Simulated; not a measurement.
# The antisite F_O in LaOF (P4/nmm) at charge 0, part 2 of 2

How does the lattice of LaOF (P4/nmm) respond to F_O at charge 0, and which states lie at the filling edge? The model is a cell of 72 host atoms with 1 O taken out and 1 F put in.

Plane-wave PAW DFT, PBEsol and r2SCAN; relaxation and single points of a defect supercell.

So far. Step 3 (Single point): Under PBEsol at the first k-point of a 2×2×2 shifted mesh, the highest filled state is spin up, spread over 18 of 72 atoms, and the lowest empty one, 0.47 eV above it, is spin up, spread over 46 of 72 atoms.

## (3) Single point (continued)

Electrostatic potential energy in the ac plane at fractional y = 0.667, through the centre, with atoms of La and F and O within 0.45 Å of it. With pseudopotentials it is smooth inside the atoms' cores, unlike the true potential.

Values in eV, 13 rows by 16 columns, each cell a mean:
```
 12  13  13  13  13  12   9   6   8   9  -7  -2  10   7   7  10
 11  13  13  13  12   9  -1 -13  -6   7  12  11   4  -9  -9   4
 12  12  11  11  13  11   5  -2   2   6  -9  -4   7   1   1   8
 10  -2 -15 -12   4  11  12  12  12   6 -20 -13  11  12  12  12
  5 -24 -20 -27 -12   9  13  13  12  12  12  12  12  12  13  12
  9  -3 -17 -13   3  11  13  13  12  12   3   5  12  13  13  13
 13  12  10  11  12  11  11  11  11   7 -26 -23   9  11  11  12
 11  13  13  13  12   9   2  -5   1   9   9   9   8   1   0   7
 11  13  13  13  12   9  -2 -12  -3   8  10  10   6  -4  -5   5
 12   9   4   6  11  11   9   8   9   4 -26 -21   9  10  10  11
  7 -17 -24 -25  -5  10  13  13  12  11  -2   1  12  13  13  13
  6 -19 -24 -26  -7  10  13  13  12  12  12  12  12  12  13  12
 12   7   2   4   9  12  13  13  13   6 -22 -15  11  13  13  13
```
Columns run along a (9.0 Å; values clipped at the 3rd and 97th percentile), rows up along c (11.6 Å). Atoms in or near the plane, at fractional coordinates: La at (0.16, 0.14), F at (0.67, 0.25), F at (0.67, 0.01), La at (0.17, 0.64), O at (0.67, 0.75), F at (0.68, 0.50).

Valence density in the ac plane at fractional y = 0.667, through the centre, with atoms of La and F and O within 0.45 Å of it. It is the smooth field of the valence electrons, not physical close to the nuclei.

Ten steps, logarithmic in the rise over the least value, from '_' (0.01 × 1e0 e/Å³) to '@' (9.64 × 1e0 e/Å³), each cell a mean:
```
::..__________..::--::::....--**%%%%++::....::::::
..______________..::::----::::--==--::::::----::::
..______________..::========::........::======--::
..______________..--==++++==::::::::::--==++====::
::..__________..::----==------++****==------==----
--::..::::::..::------::::::==##%%%%**--::::::----
--::==++++==--::----::::....--**%%%%**--....::----
::==++******++--::::....__..::--====--....__......
::==****++**++--..____________........____________
..--++******++--....__________..::::..____________
::::--======::::::::..______::==****==::____....::
::............::----::..__..--**@@@@##--......::--
::..__________::----::::....--**%%%%**--....::::--
..____________....::------::::--====--::::----::::
..______________..--==++++--::........::--====--::
..______________..--==++++--::........::--====--::
::..__________..::----==--::::==++++==::::--------
--::..::::....::--==--::::..--##@@@@##--..::::----
--::--==++==----------::....--**@@@@**--....::----
::==++******++--::::....____..--====--..____....::
::==****++**++--....__________........__________..
..--++******++--..__________....::::..____________
..::--======::....::..______::++####==::____....::
::..............::--::..__..--##@@@@##--..__..::--
```
Columns run along a (9.0 Å), rows up along c (11.6 Å). Atoms in or near the plane, at fractional coordinates: La at (0.16, 0.14), F at (0.67, 0.25), F at (0.67, 0.01), La at (0.17, 0.64), O at (0.67, 0.75), F at (0.68, 0.50).

## (4) Single point on the relaxed structure, r2SCAN

r2SCAN on the same structure is run to see how far the result rests on the functional, though not on the errors that semilocal functionals share; the sampling changes too, to one point at (¼, ¼, ¼), so differences hold both changes.

The sampling is now one point at (¼, ¼, ¼).

q0_M1.r2scan/input.yaml reads:

```yaml
crystal:
  checkpoint: "../q0_M1.relax.run"
  host: checkpoint
basis:
  ecutwfc: 500
  xc_grid: 2
hamiltonian:
  xc: r2scan
kpoints:
  mp_grid: { grid: [1, 1, 1], shift: [0.25, 0.25, 0.25] }
magnetization:
  spin_polarized: true
  initial_magnetization: 1
  spin_locking: { lock_magnetization: hard }
scf:
  occupations: { method: fermi_dirac, width: 0.01 }
  max_iter: 100
output:
  forces: true
  eigenvalues: true
  charged_corrections:
    epsilon: [3.78, 3.78, 3.33]
    static_epsilon: [17.99, 17.99, 12.96]
    defect_position: [0.666667, 0.666667, 0.25]
checkpoint:
  write: "../q0_M1.r2scan.run"
  compress: false
  write_wavefunctions: false
  write_every: 100000
```

On the command line:

```bash
$ dft run input.yaml --threads 4 --pin off --max-ram 7536MiB --backend cpu --events-out ev --progress --plain --runs-dir out
```

It took 3.4 min on 4 threads of Intel Xeon Platinum 8259CL at 2.50GHz (Skylake/Cascade Lake), shared host; peak memory 5.9 GiB; 13 min of CPU time.

Under r2SCAN at one point at (¼, ¼, ¼) the largest force component on this structure is 0.22 eV/Å, so it isn't at rest in these settings. Filled and empty levels lie 0.64 eV apart, against 0.46 eV under PBEsol at the same k-points.

The largest moments in the atoms' spheres: La38 0.04, La39 0.04, La41 0.04, La1 0.03, La2 0.03, La59 0.03 μB.

## (5) Outcome

```
charge                                                                 : 0
total moment                                                           : 1.00 μB, locked in the input
energy gained in the first finished relaxation of this state as set up : 1.25 eV, from the randomly displaced start
largest displacement from the ideal sites (PBEsol)                     : 0.12 Å
neighbours of F45 (PBEsol)                                             : La 2.42, La 2.46, La 2.49, La 2.49, O 2.75, O 2.77, F 2.77 Å
move of F45 off its site                                               : 0.07 Å
highest filled state at the first k-point                              : spin up, spread over 18 of 72 atoms
lowest empty state at the first k-point                                : 0.47 eV above it, spin up, spread over 46 of 72 atoms
largest contact hyperfine coupling                                     : 37 MHz (19F, F72)
```

What this shows: At charge 0 the cell relaxes by 1.25 eV from its start (a figure that depends in part on that start) in its first finished relaxation; after the last one (PBEsol) atoms stand up to 0.12 Å from the ideal sites; at the first k-point the highest filled state is spread over 18 of 72 atoms and the lowest empty one lies 0.47 eV above it. place-levels (PBEsol) holds charge 0 at 1 μB, and puts (+1/0) at 4.41 eV above the valence top, with a gap of 4.61 eV. The energy fell by 1.246 eV from the randomly displaced start; against the sites as typed, La42 ends farthest off, by 0.12 Å, once the mean shift is taken out. Limits: PBEsol makes the gap too small and tends to spread out bound carriers; spin–orbit coupling, which can matter with heavy atoms, is left out.

[Logs are printed without paths, hosts, clocks, repeated set-up lines and the standing remarks that a program may print on its own settings, such as how far it seeks lower states.]

[Hosts, paths, dates, database ids (printed as entryN), source tags and the programs' standing remarks are cut or masked in the printed files.]

[A defect's name tells the site on which it was built; relaxed atoms can leave that site.]

[For some hosts the program warned that the k-mesh of the response run may be too coarse for force constants and the static dielectric constant; such warnings are not shown here.]
